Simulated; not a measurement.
## Magnetic state of Ni in Im-3m, not its usual structure from several starts

Does Ni in Im-3m, not its usual structure prefer parallel or opposed moments?

Calculated with an electronic-structure code; PBEsol; plane-wave spin-polarised DFT, collinear, PAW, self-consistent single point; PAW set soft_1.

This is not the structure that Ni takes at ambient pressure and room temperature (fcc); it is a model or a phase of other conditions.

**1. The structure**

The structure is cubic, space group Im-3m (No. 229). Conventional cell: a = 2.767 Å, b = 2.767 Å, c = 2.767 Å, α = 90.00°, β = 90.00°, γ = 90.00°. Nearest to Ni lie 8 Ni at 2.40 Å.

As a file:

```cif
data_structure
_symmetry_space_group_name_H-M 'Im-3m'
_symmetry_Int_Tables_number 229
_cell_length_a 2.7674
_cell_length_b 2.7674
_cell_length_c 2.7674
_cell_angle_alpha 90.000
_cell_angle_beta 90.000
_cell_angle_gamma 90.000
_cell_volume 21.19
loop_
_atom_site_label
_atom_site_type_symbol
_atom_site_symmetry_multiplicity
_atom_site_Wyckoff_symbol
_atom_site_fract_x
_atom_site_fract_y
_atom_site_fract_z
_atom_site_occupancy
Ni1 Ni 2 a 0.00000 0.00000 0.00000 1
```

**2. Run 1 (ferro +)**

The density is converged from the given moments; the state reached depends on that start.

All moments start parallel, the simplest order.

The input, input.yaml:

```yaml
crystal:
  lattice:
    - [-1.38371547, 1.38371547, 1.38371547]
    - [1.38371547, -1.38371547, 1.38371547]
    - [1.38371547, 1.38371547, -1.38371547]
  atoms:
    - { symbol: Ni, position: [0.0, 0.0, 0.0], spin: 1.0 }
magnetization:
  spin_polarized: true
kpoints:
  mp_grid: { grid: [20, 20, 20] }
hamiltonian:
  xc: pbesol
  pseudopotentials: { kind: paw, paw: { folder: soft_1 }, xc_functional: pbe }
scf:
  occupations: { method: fermi_dirac, width: 0.1 }
  lower_state_search: "off"
checkpoint:
  write: ground.run
  compress: false
  write_wavefunctions: false
  write_every: 100000
```

On the command line:

```bash
$ dft run input.yaml --threads 4 --pin off --max-ram 8192MiB --backend cpu --events-out ev --progress --plain --runs-dir out
```

Numbers of over 12 decimals in the logs are rounded to 6 here.

The program printed:

```text
Engine: dft, aarch64-unknown-linux-gnu
Pseudopotentials: kind: paw
Pseudopotential: Ni, paw, valence charge 18, recommended cutoff 420 eV (normal), soft_1/Ni.paw
Functional definition: PBEsol
  exchange = pbesol_x
  correlation = pbesol_c
Crystal: 1 atoms, lattice volume = 10.597 Å³
Basis set: ecut = 420 eV, 201 PW (Γ)
Bands: 14, of which v1, the nominal top of the filled ones, is band 9 counted from 1 (8 counted from 0)
Symmetry: 48 space group operations
Space group: Im-3m (ITA 229), of the structure as read, at distance tolerance 2.2e-5 Å
Magnetic group: BNS 229.140 (UNI 1642), of the structure as read, at distance tolerance 2.2e-5 Å
k-points: 256 of 8000
Non-local potential: Ni, projectors of the file, l = 0: 3, l = 1: 2, l = 2: 3, l = 3: 1
PAW form: soft (Blöchl's): semilocal exchange-correlation on the pseudo side does not see the compensation charge
PAW frozen core: Ni, regenerated for the run's functional, and the local potential with it (the file was generated under x = pbe(κ = 0.804, μ = 0.219515), c = pbe(β = 0.066725))
PAW one-centre angular grid: Ni, 590 points (default); XC on 64 Gauss nodes
Initial density: superposition of atomic densities (chi_scale 0.1, normalization cell)
Starting moments: Σ|m| = 1 μB on 1 of 1 site
Initial wavefunctions: pseudopotential atomic-orbital guess
Functional: x = pbesol(κ = 0.804, μ = 0.123457), c = pbesol(β = 0.046)
iter 1 solved again at ethr=1.76e-5 eV; its pass at ethr=3.10e-3 eV (dr2=3.16e-3 eV) is discarded
SCF iter   1: F=—  HF=-5804.884832 eV  |F-HF|=—  |Δ(HF+E_count)|=         —  Δρ=3.38e-2 (↑3.38e-2 ↓2.92e-2)  dr2=3.19e-3  dr2_m=9.24e-2  M=0.663 μB ∫|m|=0.693 μB  β_m=0.30  ethr=1.76e-5  ⟨swp⟩=1.5  Hψ=43476  notcnv=0
preconditioner: auto → none  [metal: Δε(μ)=0.005 eV  Ē_g=17.206 eV  σ=0.100 eV  W_gap=0.01  n_scr=0 (ndim 8)  ℏωp=36.1 eV  f_vac=0.000  D(μ)=1.77/eV (n_scr^D=18)]
SCF iter   2: F=—  HF=-5804.887873 eV  |F-HF|=—  |Δ(HF+E_count)|=   3.04e-3  Δρ=2.49e-2 (↑2.49e-2 ↓2.45e-2)  dr2=8.01e-4  dr2_m=5.76e-2  M=0.640 μB ∫|m|=0.679 μB  β_m=0.30  ethr=1.76e-5  ⟨swp⟩=2.1  Hψ=10027  notcnv=0  defer=1
SCF iter   3: F=—  HF=-5804.889626 eV  |F-HF|=—  |Δ(HF+E_count)|=   1.75e-3  Δρ=1.98e-2 (↑1.98e-2 ↓1.91e-2)  dr2=3.18e-4  dr2_m=3.61e-2  M=0.623 μB ∫|m|=0.667 μB  β_m=0.30  ethr=4.45e-6  ⟨swp⟩=2.0  Hψ=12575  notcnv=0
SCF iter   4: F=—  HF=-5804.892298 eV  |F-HF|=—  |Δ(HF+E_count)|=   2.67e-3  Δρ=1.67e-2 (↑1.44e-2 ↓1.67e-2)  dr2=4.47e-4  dr2_m=2.34e-2  M=0.608 μB ∫|m|=0.657 μB  β_m=0.30  ethr=1.77e-6  ⟨swp⟩=2.1  Hψ=12560  notcnv=0
SCF iter   5: F=—  HF=-5804.895177 eV  |F-HF|=—  |Δ(HF+E_count)|=   2.88e-3  Δρ=1.33e-2 (↑1.20e-2 ↓1.33e-2)  dr2=1.28e-4  dr2_m=1.56e-2  M=0.595 μB ∫|m|=0.647 μB  β_m=0.30  ethr=1.77e-6  ⟨swp⟩=1.7  Hψ=9143  notcnv=0
SCF iter   6: F=—  HF=-5804.896958 eV  |F-HF|=—  |Δ(HF+E_count)|=   1.78e-3  Δρ=1.08e-2 (↑1.01e-2 ↓1.08e-2)  dr2=3.04e-5  dr2_m=1.06e-2  M=0.585 μB ∫|m|=0.639 μB  β_m=0.30  ethr=7.14e-7  ⟨swp⟩=1.7  Hψ=9262  notcnv=0
SCF iter   7: F=—  HF=-5804.898019 eV  |F-HF|=—  |Δ(HF+E_count)|=   1.06e-3  Δρ=9.06e-3 (↑8.43e-3 ↓9.06e-3)  dr2=2.81e-5  dr2_m=7.43e-3  M=0.575 μB ∫|m|=0.631 μB  β_m=0.30  ethr=1.69e-7  ⟨swp⟩=2.4  Hψ=11837  notcnv=0
SCF iter   8: F=—  HF=-5804.898697 eV  |F-HF|=—  |Δ(HF+E_count)|=   6.78e-4  Δρ=7.76e-3 (↑7.03e-3 ↓7.76e-3)  dr2=3.72e-5  dr2_m=5.31e-3  M=0.567 μB ∫|m|=0.624 μB  β_m=0.30  ethr=1.56e-7  ⟨swp⟩=2.1  Hψ=10512  notcnv=0
Mixer restart at iter 8: flushing history
spin-set hold released at iteration 8 (site moments contracting): the magnetisation degrees of freedom join the quasi-Newton model from the next iteration; the mixer history was flushed
SCF iter   9: F=—  HF=-5804.899124 eV  |F-HF|=—  |Δ(HF+E_count)|=   4.27e-4  Δρ=6.34e-3 (↑6.24e-3 ↓6.34e-3)  dr2=2.95e-6  dr2_m=3.84e-3  M=0.561 μB ∫|m|=0.618 μB  β_m=0.41  ethr=1.56e-7  ⟨swp⟩=1.7  Hψ=8960  notcnv=0
SCF iter  10: F=—  HF=-5804.900124 eV  |F-HF|=—  |Δ(HF+E_count)|=   1.00e-3  Δρ=5.08e-3 (↑1.29e-3 ↓5.08e-3)  dr2=9.25e-4  dr2_m=9.32e-4  M=0.537 μB ∫|m|=0.594 μB  β_m=0.44  ethr=1.64e-8  ⟨swp⟩=3.1  Hψ=14171  notcnv=0
SCF iter  11: F=—  HF=-5804.900083 eV  |F-HF|=—  |Δ(HF+E_count)|=   4.07e-5  Δρ=1.38e-3 (↑1.38e-3 ↓5.86e-4)  dr2=3.68e-5  dr2_m=9.22e-5  M=0.518 μB ∫|m|=0.575 μB  β_m=0.72  ethr=1.64e-8  ⟨swp⟩=3.1  Hψ=14268  notcnv=0
SCF iter  12: F=—  HF=-5804.900150 eV  |F-HF|=—  |Δ(HF+E_count)|=   6.65e-5  Δρ=6.21e-4 (↑6.21e-4 ↓3.23e-4)  dr2=6.67e-6  dr2_m=2.08e-5  M=0.512 μB ∫|m|=0.567 μB  β_m=0.86  ethr=1.64e-8  ⟨swp⟩=2.0  Hψ=10897  notcnv=0
SCF iter  13: F=—  HF=-5804.900177 eV  |F-HF|=—  |Δ(HF+E_count)|=   2.78e-5  Δρ=1.69e-4 (↑4.15e-5 ↓1.69e-4)  dr2=9.17e-7  dr2_m=1.03e-6  M=0.508 μB ∫|m|=0.560 μB  β_m=0.93  ethr=1.64e-8  ⟨swp⟩=2.1  Hψ=11435  notcnv=0
SCF iter  14: F=—  HF=-5804.900178 eV  |F-HF|=—  |Δ(HF+E_count)|=   1.03e-6  Δρ=2.82e-5 (↑2.63e-5 ↓2.82e-5)  dr2=1.51e-7  dr2_m=4.79e-9  M=0.507 μB ∫|m|=0.559 μB  β_m=0.97  ethr=5.09e-9  ⟨swp⟩=2.0  Hψ=10492  notcnv=0
SCF iter  15: F=-5804.900178 eV  HF=-5804.900178 eV  |F-HF|=2.18e-11  |Δ(HF+E_count)|=   2.22e-8  Δρ=2.92e-6 (↑1.37e-6 ↓2.92e-6)  dr2=4.82e-10  dr2_m=2.83e-10  M=0.507 μB ∫|m|=0.559 μB  ethr=5.56e-10  ⟨swp⟩=2.5  Hψ=14526  notcnv=0
SCF 1 converged in 15 iterations: F = -5804.900178 eV  dr2 = 4.82e-10
  greatest PAW one-centre occupation: 1.001 electrons in one spin orbital (limit 2), on the Ni atom at site 0 (counted from 0), in its partial waves of l = 1
SCF converged after 15 iterations
Magnetization: 0.5072 μB (9.2536 up, 8.7464 down)
Absolute magnetization: 0.5592 μB (∫|ρ↑−ρ↓|, with the PAW one-centre terms)
Spin contamination: 0.0041 ħ² per cell (⟨S²⟩ above its minimum at these occupations)
Per-site moments (μB) at R_I (Å): [(0.531383, 0.988625)]
Free energy (F): -5804.900178 eV
Harris-Foulkes:  -5804.900178 eV  (|F-HF|=2.18e-11)
Internal energy: -5804.839876 eV  (E = F + TS)
E sigma→0 (E₀):  -5804.870027 eV
Entropy (-TS):   -0.060303 eV (-60.303 meV/atom)
Fermi energy:    18.240485 eV
--- Per-component energies (eV) ---
  E_band       = -279.309032
  E_kinetic    = 340.170268
  E_local      = -2694.768667  (includes V_loc(G=0)·N_el)
  E_nonlocal   = -114.732228
  E_hartree    = 1466.071785
  E_xc         = -112.265208
  E_vxc        = -145.502565  (∫ρ·V_xc dr)
  E_paw        = -1621.905728  (= ΣΔE_a)
  E_vpaw       = -596.622238  (= ΣTr[D̂ρ^β])
  E_aug_tail   = 0.001151  (compensation charges beyond the density's cutoff)
  E_ewald      = -3067.608538
  E_core_change = 0.197289  (= ΣΔE_core)
  E_smearing   = -0.060303  (= −TS)
  E_closure    = -0.000000  (closes the sum)
  Σ components = -5804.900178   (vs F -5804.900178, Δ=0.00e0)
```

It took 1.7 s on 4 threads of Arm Neoverse V2, shared host; peak memory 0.29 GiB.

Site moment by atom:

```
atom  site moment (μB)
 Ni1             0.531
```

The run ends ferromagnetic, with moments up to 0.531 μB.

**3. Order 2, typed as antiferro q=(1/2,1/2,1/2) +−**

Wavevectors q are in fractions of the reciprocal vectors of the first cell as typed.

Now an order with opposed moments, at the same cutoff and smearing.

The cell is doubled to 2 atoms to hold this order.

input.yaml, the sections that differ from step 2:

```yaml
crystal:
  lattice:
    - [-2.76743094, 2.76743094, 2.76743094]
    - [0.0, 0.0, 2.76743094]
    - [0.0, 2.76743094, 0.0]
  atoms:
    - { symbol: Ni, position: [0.0, 0.0, 0.0], spin: 1.0 }
    - { symbol: Ni, position: [0.5, 0.0, 0.0], spin: -1.0 }
kpoints:
  mp_grid: { grid: [10, 20, 20] }
# magnetization, hamiltonian, scf, checkpoint: as in step 2
```

The program printed:

```text
[...]
Crystal: 2 atoms, lattice volume = 21.195 Å³
Basis set: ecut = 420 eV, 437 PW (Γ)
Bands: 23, of which v1, the nominal top of the filled ones, is band 18 counted from 1 (17 counted from 0)
Symmetry: 48 space group operations
[...]
k-points: 146 of 4000
[...]
Starting moments: Σ|m| = 2 μB on 2 of 2 sites
Starting magnetic order: antiferromagnet; a translation exchanges its spin sublattices: spin-degenerate at every k-point
[...]
SCF iter  17: F=-11609.788251 eV  HF=-11609.788251 eV  |F-HF|=5.46e-12  |Δ(HF+E_count)|=  1.84e-10  Δρ=1.28e-7 (↑1.28e-7 ↓1.28e-7)  dr2=5.66e-12  dr2_m=6.08e-13  M=0.000 μB ∫|m|=0.000 μB  ethr=1.00e-12  ⟨swp⟩=1.9  Hψ=9510  notcnv=0
WARN: the starting moments were not kept: the SCF closed with an absolute magnetisation of 5.2e-7 μB, where they sum to 2 μB in size (2 sites). That is at most 0.1 of that sum. Measured as dr2_m measures the in/out step, that magnetisation stands 2.5e-13 eV from none, at or under the dr2_threshold of 1.0e-7 eV: it is no larger than a step whose dr2_m would equal this threshold. The system may hold no moment; this SCF [...]
SCF 1 converged in 17 iterations: F = -11609.788251 eV  dr2 = 5.66e-12
[...]
SCF converged after 17 iterations
Magnetization: 0.0000 μB (18.0000 up, 18.0000 down)
Absolute magnetization: 0.0000 μB (∫|ρ↑−ρ↓|, with the PAW one-centre terms)
[...]
Per-site moments (μB) at R_I (Å): [(-2.2607749618642496e-7, 0.988625), (2.2607749618642496e-7, 0.988625)]
Free energy (F): -11609.788251 eV
[...]
Internal energy: -11609.654837 eV  (E = F + TS)
E sigma→0 (E₀):  -11609.721544 eV
Entropy (-TS):   -0.133413 eV (-66.707 meV/atom)
Fermi energy:    18.166881 eV
[...]
```

The job ended after 2.1 s (4 threads; peak memory 0.35 GiB).

The site moment vanishes on all atoms.

The run ends non-magnetic by the rule used here (no moment over 0.15 μB; the largest is 0.000), 6.05 meV an atom above the first run in free energy.

**4. Run 3 (antiferro q=(0,0,1/2) +−)**

The density is converged from the given moments; the state reached depends on that start.

The cell is doubled to 2 atoms to hold this order.

This run holds the same structure in another cell (a 4.793 → 2.397 Å, b 2.767 → 2.397 Å, c 2.767 → 4.793 Å, α 90.0 → 109.5°, β 54.7 → 109.5°, γ 54.7 → 109.5°).

input.yaml, the sections that differ from step 3:

```yaml
crystal:
  lattice:
    - [-1.38371547, 1.38371547, 1.38371547]
    - [1.38371547, -1.38371547, 1.38371547]
    - [2.76743094, 2.76743094, -2.76743094]
  atoms:
    - { symbol: Ni, position: [0.0, 0.0, 0.0], spin: 1.0 }
    - { symbol: Ni, position: [0.0, 0.0, 0.5], spin: -1.0 }
kpoints:
  mp_grid: { grid: [20, 20, 10] }
# magnetization, hamiltonian, scf, checkpoint: as in step 3
```

The program printed:

```text
[...]
Crystal: 2 atoms, lattice volume = 21.195 Å³
Basis set: ecut = 420 eV, 395 PW (Γ)
Bands: 23, of which v1, the nominal top of the filled ones, is band 18 counted from 1 (17 counted from 0)
Symmetry: 8 space group operations
[...]
k-points: 616 of 4000
[...]
Starting moments: Σ|m| = 2 μB on 2 of 2 sites
[...]
SCF iter  20: F=-11609.788251 eV  HF=-11609.788251 eV  |F-HF|=1.82e-12  |Δ(HF+E_count)|=  1.07e-10  Δρ=1.54e-7 (↑1.54e-7 ↓1.54e-7)  dr2=4.22e-12  dr2_m=2.18e-12  M=0.000 μB ∫|m|=0.000 μB  ethr=1.00e-12  ⟨swp⟩=1.4  Hψ=41824  notcnv=0
[...]
SCF 1 converged in 20 iterations: F = -11609.788251 eV  dr2 = 4.22e-12
[...]
SCF converged after 20 iterations
Magnetization: 0.0000 μB (18.0000 up, 18.0000 down)
Absolute magnetization: 0.0000 μB (∫|ρ↑−ρ↓|, with the PAW one-centre terms)
[...]
Per-site moments (μB) at R_I (Å): [(1.2371548769140688e-6, 0.988625), (-1.2371548769140688e-6, 0.988625)]
Free energy (F): -11609.788251 eV
[...]
Internal energy: -11609.654837 eV  (E = F + TS)
E sigma→0 (E₀):  -11609.721544 eV
Entropy (-TS):   -0.133414 eV (-66.707 meV/atom)
Fermi energy:    18.166878 eV
[...]
```

Wall time 7.6 s (4 threads); peak memory 0.59 GiB.

The site moment vanishes on all atoms.

The run ends non-magnetic by the rule used here (no moment over 0.15 μB; the largest is 0.000), 6.05 meV an atom above the first run in free energy.

**5. The states side by side**

Lowest of the starts tried; no proof of the ground state; «order kept» is no where a typed moment turned over or fell under 0.15 μB. Ranking, by row:

```
                 typed order    final state  order kept  energy over the lowest (meV an atom)  energy (meV a magnetic atom)  largest moment (μB)  net moment (μB a cell)  atoms
                     ferro +  ferromagnetic         yes                                     0                             0                0.531                   0.507      1
    antiferro q=(0,0,1/2) +-   non-magnetic          no                                 6.053                         6.053                    0                       0      2
antiferro q=(1/2,1/2,1/2) +-   non-magnetic          no                                 6.053                         6.053                    0                       0      2
```

**6. Results**

```yaml
lowest_state_found: ferromagnetic (typed ferro +)
largest_site_moment_in_that_state: 0.531 μB
net_moment_a_cell_in_that_state: 0.51 μB
next_state: non-magnetic, 6.05 meV a magnetic atom higher
```

Of the runs that finished, the ferromagnetic state from the start «ferro +» lies lowest, with moments up to 0.531 μB, 6.1 meV a magnetic atom below the next, a non-magnetic state. That difference is the free energy gained by forming the moments at this smearing; at zero width it is larger. 2 of 3 starts lost or turned typed moments, so their energies belong to the state reached, not the one typed. These are free energies at a smearing of 0.1 eV; extrapolated to zero width the step to the next state is 9.26 meV a magnetic atom.

To bear in mind: Only free energies at a smearing of 0.1 eV are compared; with states at the Fermi level the differences shift at zero width. Only 2 distinct end states were reached, which is no proof of the ground state: further patterns and wavevectors are not in the ranking. The cell is a computed entry of a database, at its computed volume; whether it is the phase that this substance takes at low temperature was not checked, so the results belong to this structure alone. The program's own search for lower states was off in the run that this rests on.

[Logs and program files are shortened in this print: banners, set-up blocks, solver, clock and traceback lines can be left out without a mark of their own.]

[Logs are printed without paths, hosts, clocks, repeated set-up lines and the standing remarks that a program may print on its own settings, such as how far it seeks lower states.]

[Hosts, paths, dates, database ids (printed as entryN), source tags and the programs' standing remarks are cut or masked in the printed files.]

[Where a cell is said to come from a database of computed structures, the database is the Materials Project.]
